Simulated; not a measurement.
# G0W0 on several functionals: Al2ZnO4 (Gahnite), part 2 of 2

Aim: G0W0 for Al2ZnO4 (Gahnite) on several starting functionals, at one mesh, band count and screening cutoff.

G0W0 on several functionals, plane waves, PAW. Known limits of the many-body steps: not at the basis limit; d shell near the gap, gap tends to lie low.

So far. Step 2 (G0W0 on LDA): The gap on the mesh goes from 4.02 eV to 6.59 eV, a correction of +2.57 eV. Between the two edge states, bare exchange in place of the xc potential would open the gap by 11.00 eV, and correlation takes back 8.43 eV.

In doubt: masses and optical values from hybrid runs of this build are listed as unsure (steps 3, 4), which bears on the screening that GW takes from such a start.

## (3) G0W0 on HSE06

The same correction from a different start measures what one shot leaves open.

This step: G0W0 on HSE06, plane waves, PAW; PAW set soft_1.

input.yaml reads:

```yaml
crystal:
  lattice:
    - [0.0, 4.0427, 4.0427]
    - [4.0427, 0.0, 4.0427]
    - [4.0427, 4.0427, 0.0]
  atoms:
    - { symbol: Al, position: [0.125, 0.125, 0.125] }
    - { symbol: Al, position: [0.625, 0.125, 0.125] }
    - { symbol: Al, position: [0.125, 0.125, 0.625] }
    - { symbol: Al, position: [0.125, 0.625, 0.125] }
    - { symbol: Zn, position: [0.75, 0.75, 0.75] }
    - { symbol: Zn, position: [0.5, 0.5, 0.5] }
    - { symbol: O, position: [0.8894, 0.8894, 0.8894] }
    - { symbol: O, position: [0.9182, 0.3606, 0.3606] }
    - { symbol: O, position: [0.8894, 0.8894, 0.3318] }
    - { symbol: O, position: [0.3606, 0.9182, 0.3606] }
    - { symbol: O, position: [0.3318, 0.8894, 0.8894] }
    - { symbol: O, position: [0.3606, 0.3606, 0.3606] }
    - { symbol: O, position: [0.8894, 0.3318, 0.8894] }
    - { symbol: O, position: [0.3606, 0.3606, 0.9182] }
kpoints:
  mp_grid: { grid: [4, 4, 4] }
hamiltonian:
  xc: hse06
  pseudopotentials: { kind: paw, paw: { folder: soft_1 } }
scf:
  occupations: { method: fixed }
gw:
  n_empty_bands: 724
  ecut_chi: 180.0
  qp_bands: [v4, c4]
  qp_kpoints: band_edges
  screening: { model: contour_deformation }
```

The run is started by

```
dft run input.yaml --threads 3 --pin off --max-ram 92160MiB --backend cuda --events-out ev --progress --plain --runs-dir out --devices 1 --max-vram 13GiB
```

Numbers of over 12 decimals in the logs are rounded to 6 here.

What it wrote:

```text
GPUs: using 1 of 1 available (devices: 1).
[...]
davidson cushion auto → on  (no smearing: the cushion is to keep the highest requested band from converging to the state above it; pin scf.eigensolver.cushion to override)
[...]
GPU FFT provider: cuFFT
GPU libraries: cuBLAS 13.8.2, cuFFT 12.4.0, cuSOLVER 12.3.4
Crystal: 14 atoms, lattice volume = 132.143 Å³
Basis set: ecut = 420 eV, 2637 PW (Γ)
Bands: 56, of which v1, the nominal top of the filled ones, is band 42 counted from 1 (41 counted from 0)
Symmetry: 48 space group operations
[...]
k-points: 8 of 64
[...]
GPU buffer pool allocated for 64000 grid points (all kernels)
[...]
SCF iter   1: F=—  HF=-13349.219915 eV  |F-HF|=—  |Δ(HF+E_count)|=         —  Δρ=1.33e-1  dr2=1.68e1  ethr=1.00e-1  ⟨swp⟩=6.2  Hψ=1606  notcnv=0
[...]
SCF iter   7: F=-13344.175196 eV  HF=-13344.175383 eV  |F-HF|=1.88e-4  |Δ(HF+E_count)|=   6.15e-4  Δρ=4.89e-4  dr2=2.22e-4  ethr=2.58e-6  ⟨swp⟩=3.0  Hψ=1065  notcnv=0
SCF 1 stopped early in 7 iterations: F = -13344.175196 eV  dr2 = 2.22e-4
[...]
GPU FFT provider: cuFFT
GPU libraries: cuBLAS 13.8.2, cuFFT 12.4.0, cuSOLVER 12.3.4
[...]
GPU buffer pool allocated for 64000 grid points (all kernels)
[...]
Frozen-core exchange: fock
[...]
Internal energy: -13345.458827 eV  (E = F + TS)
E sigma→0 (E₀):  -13345.458827 eV
Fermi energy:    6.176583 eV
[...]
--- Band table (eV; the first three rows and the last of 8) ---
  k-point 0: bands = [... 38 lower, 5.6245, 6.1766, 6.1766, 6.1766, 12.1342, 15.7026, 15.9279, 15.9279, ... 4 higher]
  k-point 1: bands = [... 38 lower, 5.5999, 5.5999, 6.0908, 6.0908, 13.0686, 15.3080, 16.3988, 16.3988, ... 4 higher]
  k-point 2: bands = [... 38 lower, 5.7103, 5.7103, 5.8876, 5.8876, 14.3970, 14.6188, 16.6657, 17.0154, ... 4 higher]
  k-point 7: bands = [... 38 lower, 5.4784, 5.4784, 5.4901, 5.4901, 15.2355, 15.2355, 16.7772, 16.7772, ... 4 higher]
  guard bands above this table: 6 of the run's 56 bands. The solve was not asked for them (output.publish_guard_bands: true or output.eigenvalues: true publishes all)
[...]
0    39      5.6245   -29.9570     4.0865   -25.2183  0.8214     4.9697     4.9723  root
     0    40      6.1766   -29.7920     3.9680   -25.2351  0.8225     5.5856     5.5877  root
     0    41      6.1766   -29.7920     3.9680   -25.2351  0.8225     5.5856     5.5877  root
     0    42      6.1766   -29.7920     3.9680   -25.2351  0.8225     5.5856     5.5877  root
     0    43     12.1342   -10.3022    -3.6229   -14.7414  0.8657    12.9531    12.9506  root
     0    44     15.7026    -9.4770    -4.3891   -14.8614  0.8654    16.7025    16.6979  root
     0    45     15.9279    -7.5660    -3.8599   -12.0754  0.8726    16.5793    16.5774  root
     0    46     15.9279    -7.5660    -3.8599   -12.0754  0.8726    16.5793    16.5774  root
[...]
7    43     15.2355   -10.5389    -3.9287   -15.3989  0.8532    16.1710    16.1667  root
     7    44     15.2355   -10.5389    -3.9287   -15.3989  0.8532    16.1710    16.1667  root
     7    45     16.7772    -9.5365    -4.0112   -14.3870  0.8552    17.6203    17.6166  root
     7    46     16.7772    -9.5365    -4.0112   -14.3870  0.8552    17.6203    17.6166  root
[key lines of the parts left out:]
Free energy (F): -13345.458827 eV
```

It took 2.1 min on 1 × NVIDIA H100 80GB HBM3 (shared by 6 runs) with 3 threads of AMD EPYC 7R13 (Zen 3), shared host; peak memory 2.7 GiB.

This step gave:

```yaml
bands_summed: 766
rpa_eps_infinity_on_this_mesh_eigenvalues: 2.793, 2.793, 2.793
plane_waves_in_the_screening_matrix: 725
q_points_in_the_mesh: 64
g0w0_gap_on_the_mesh: 7.363 eV
k_of_the_valence_top: 0, 0, 0
k_of_the_conduction_bottom: 0, 0, 0
starting_gap_on_the_mesh: 5.958 eV
z_at_the_valence_top: 0.8225
z_at_the_conduction_bottom: 0.8657
least_direct_g0w0_gap_on_the_computed_points: 7.363 eV
```

Against the run with 4×4×4 mesh, 724 empty bands, screening to 180 eV, PAW set soft_1 files on LDA, the gap moves by +0.77 eV, while the start moved by +1.94 eV.

## (4) G0W0 on PBE0

This step: G0W0 on PBE0, plane waves, PAW; PAW set soft_1.

Changes to input.yaml since step 3:

```diff
@@ -23,3 +23,3 @@
 hamiltonian:
-  xc: hse06
+  xc: pbe0
   pseudopotentials: { kind: paw, paw: { folder: soft_1 } }
```

What it wrote:

```text
GPUs: using 1 of 1 available (devices: 1).
[...]
GPU FFT provider: cuFFT
GPU libraries: cuBLAS 13.8.2, cuFFT 12.4.0, cuSOLVER 12.3.4
Crystal: 14 atoms, lattice volume = 132.143 Å³
Basis set: ecut = 420 eV, 2637 PW (Γ)
Bands: 56, of which v1, the nominal top of the filled ones, is band 42 counted from 1 (41 counted from 0)
Symmetry: 48 space group operations
[...]
k-points: 8 of 64
[...]
0    45     16.2782    -7.5725    -3.7659   -11.7284  0.8785    16.6689    16.6683  root
     0    46     16.2782    -7.5725    -3.7659   -11.7284  0.8785    16.6689    16.6683  root
[...]
7    43     15.6008   -10.5371    -3.8312   -15.0308  0.8600    16.2651    16.2633  root
     7    44     15.6008   -10.5371    -3.8312   -15.0308  0.8600    16.2651    16.2633  root
     7    45     17.1401    -9.5247    -3.9075   -14.0079  0.8621    17.7174    17.7159  root
     7    46     17.1401    -9.5247    -3.9075   -14.0079  0.8621    17.7174    17.7159  root
[key lines of the parts left out:]
Free energy (F): -13347.010791 eV
Fermi energy:    5.780592 eV
```

It took 1.7 min on 1 × NVIDIA H100 80GB HBM3 (shared by 6 runs) with 3 threads; peak memory 2.7 GiB.

Numbers from this step:

| Quantity | Value |
| --- | --- |
| bands summed | 766 |
| RPA ε∞ on this mesh (eigenvalues) | 2.701, 2.701, 2.701 |
| plane waves in the screening matrix | 725 |
| G0W0 gap on the mesh | 7.567 eV |
| k of the valence top | 0, 0, 0 |
| k of the conduction bottom | 0, 0, 0 |
| starting gap on the mesh | 6.689 eV |
| least direct G0W0 gap on the computed points | 7.567 eV |

Against the run with 4×4×4 mesh, 724 empty bands, screening to 180 eV, PAW set soft_1 files on HSE06, the gap moves by +0.20 eV, while the start moved by +0.73 eV.

## (5) Side by side

All on the 4×4×4 mesh with 724 empty bands and screening to 180 eV. Times are wall times on 1 × NVIDIA H100 80GB HBM3 (shared by 6 runs) with 3 threads of AMD EPYC 7R13 (Zen 3), shared host, good to a factor of about two.

```
start  starting gap (eV)  shift (eV)  G0W0 gap (eV)  RPA ε∞ (harmonic mean)  Z (valence, conduction)     time
  LDA               4.02       +2.57           6.59                    3.36               0.79, 0.84     36 s
HSE06               5.96       +1.41           7.36                    2.79               0.82, 0.87  2.1 min
 PBE0               6.69       +0.88           7.57                    2.70               0.83, 0.87  1.7 min
```

How the two edges are built up, in eV (the quasiparticle level is the starting level plus Σx plus Σc less Vxc):

```
  run               edge  start      Σx     Σc     Vxc     Z     QP
  LDA        valence top   7.10  -30.86   4.59  -24.98  0.79   5.82
  LDA  conduction bottom  11.12  -11.10  -3.83  -16.23  0.84  12.41
HSE06        valence top   6.18  -29.79   3.97  -25.24  0.82   5.59
HSE06  conduction bottom  12.13  -10.30  -3.62  -14.74  0.87  12.95
 PBE0        valence top   5.78  -29.78   3.85  -25.62  0.83   5.47
 PBE0  conduction bottom  12.47  -10.31  -3.54  -14.41  0.87  13.03
```

For a hybrid start, Vxc holds its share of exact exchange.

## (6) Results

```yaml
g0w0_lda: 6.59 eV (start 4.02 eV)
g0w0_hse06: 7.36 eV (start 5.96 eV)
g0w0_pbe0: 7.57 eV (start 6.69 eV)
known_limits: not at the basis limit; d shell near the gap, gap tends to lie low
```

In words: The starting gaps span 2.67 eV and the G0W0 gaps 0.98 eV. Between LDA and PBE0, 0.98 eV of the 2.67 eV survives, 37 %. PBE0 screens less than LDA (ε∞ 2.70 against 3.36). Of the 0.98 eV by which its G0W0 gap is higher, the correlation part gives +1.04 eV, and exchange with the one-particle terms, which follow the orbitals, −0.06 eV. The smallest correction, +0.88 eV, is on PBE0, the start nearest to reproducing itself. Bands and cutoff are finite, so the gap is not at the basis limit. The miss can reach some tenths of an eV and take either sign; the mesh is an error of its own. A d shell, filled or nearly so, lies near the gap. One-shot GW converges very slowly in bands there, not always from below, and on a semilocal start the gap tends to come out low; starts rich in exact exchange can overshoot instead.

[Paths, hosts, dates, memory and timing lines, banners, echoed tables and standing remarks are left out of the program output.]

[Logs are printed without paths, hosts, clocks, repeated set-up lines and the standing remarks that a program may print on its own settings, such as how far it seeks lower states.]

[Runs of the session that timed out or met a known fault of the program may be left out.]

[Cells called generated may have been cut or substituted from an entry of the Crystallography Open Database or the Materials Project.]

[Hosts, paths, dates, database ids (printed as entryN), source tags and the programs' standing remarks are cut or masked in the printed files.]
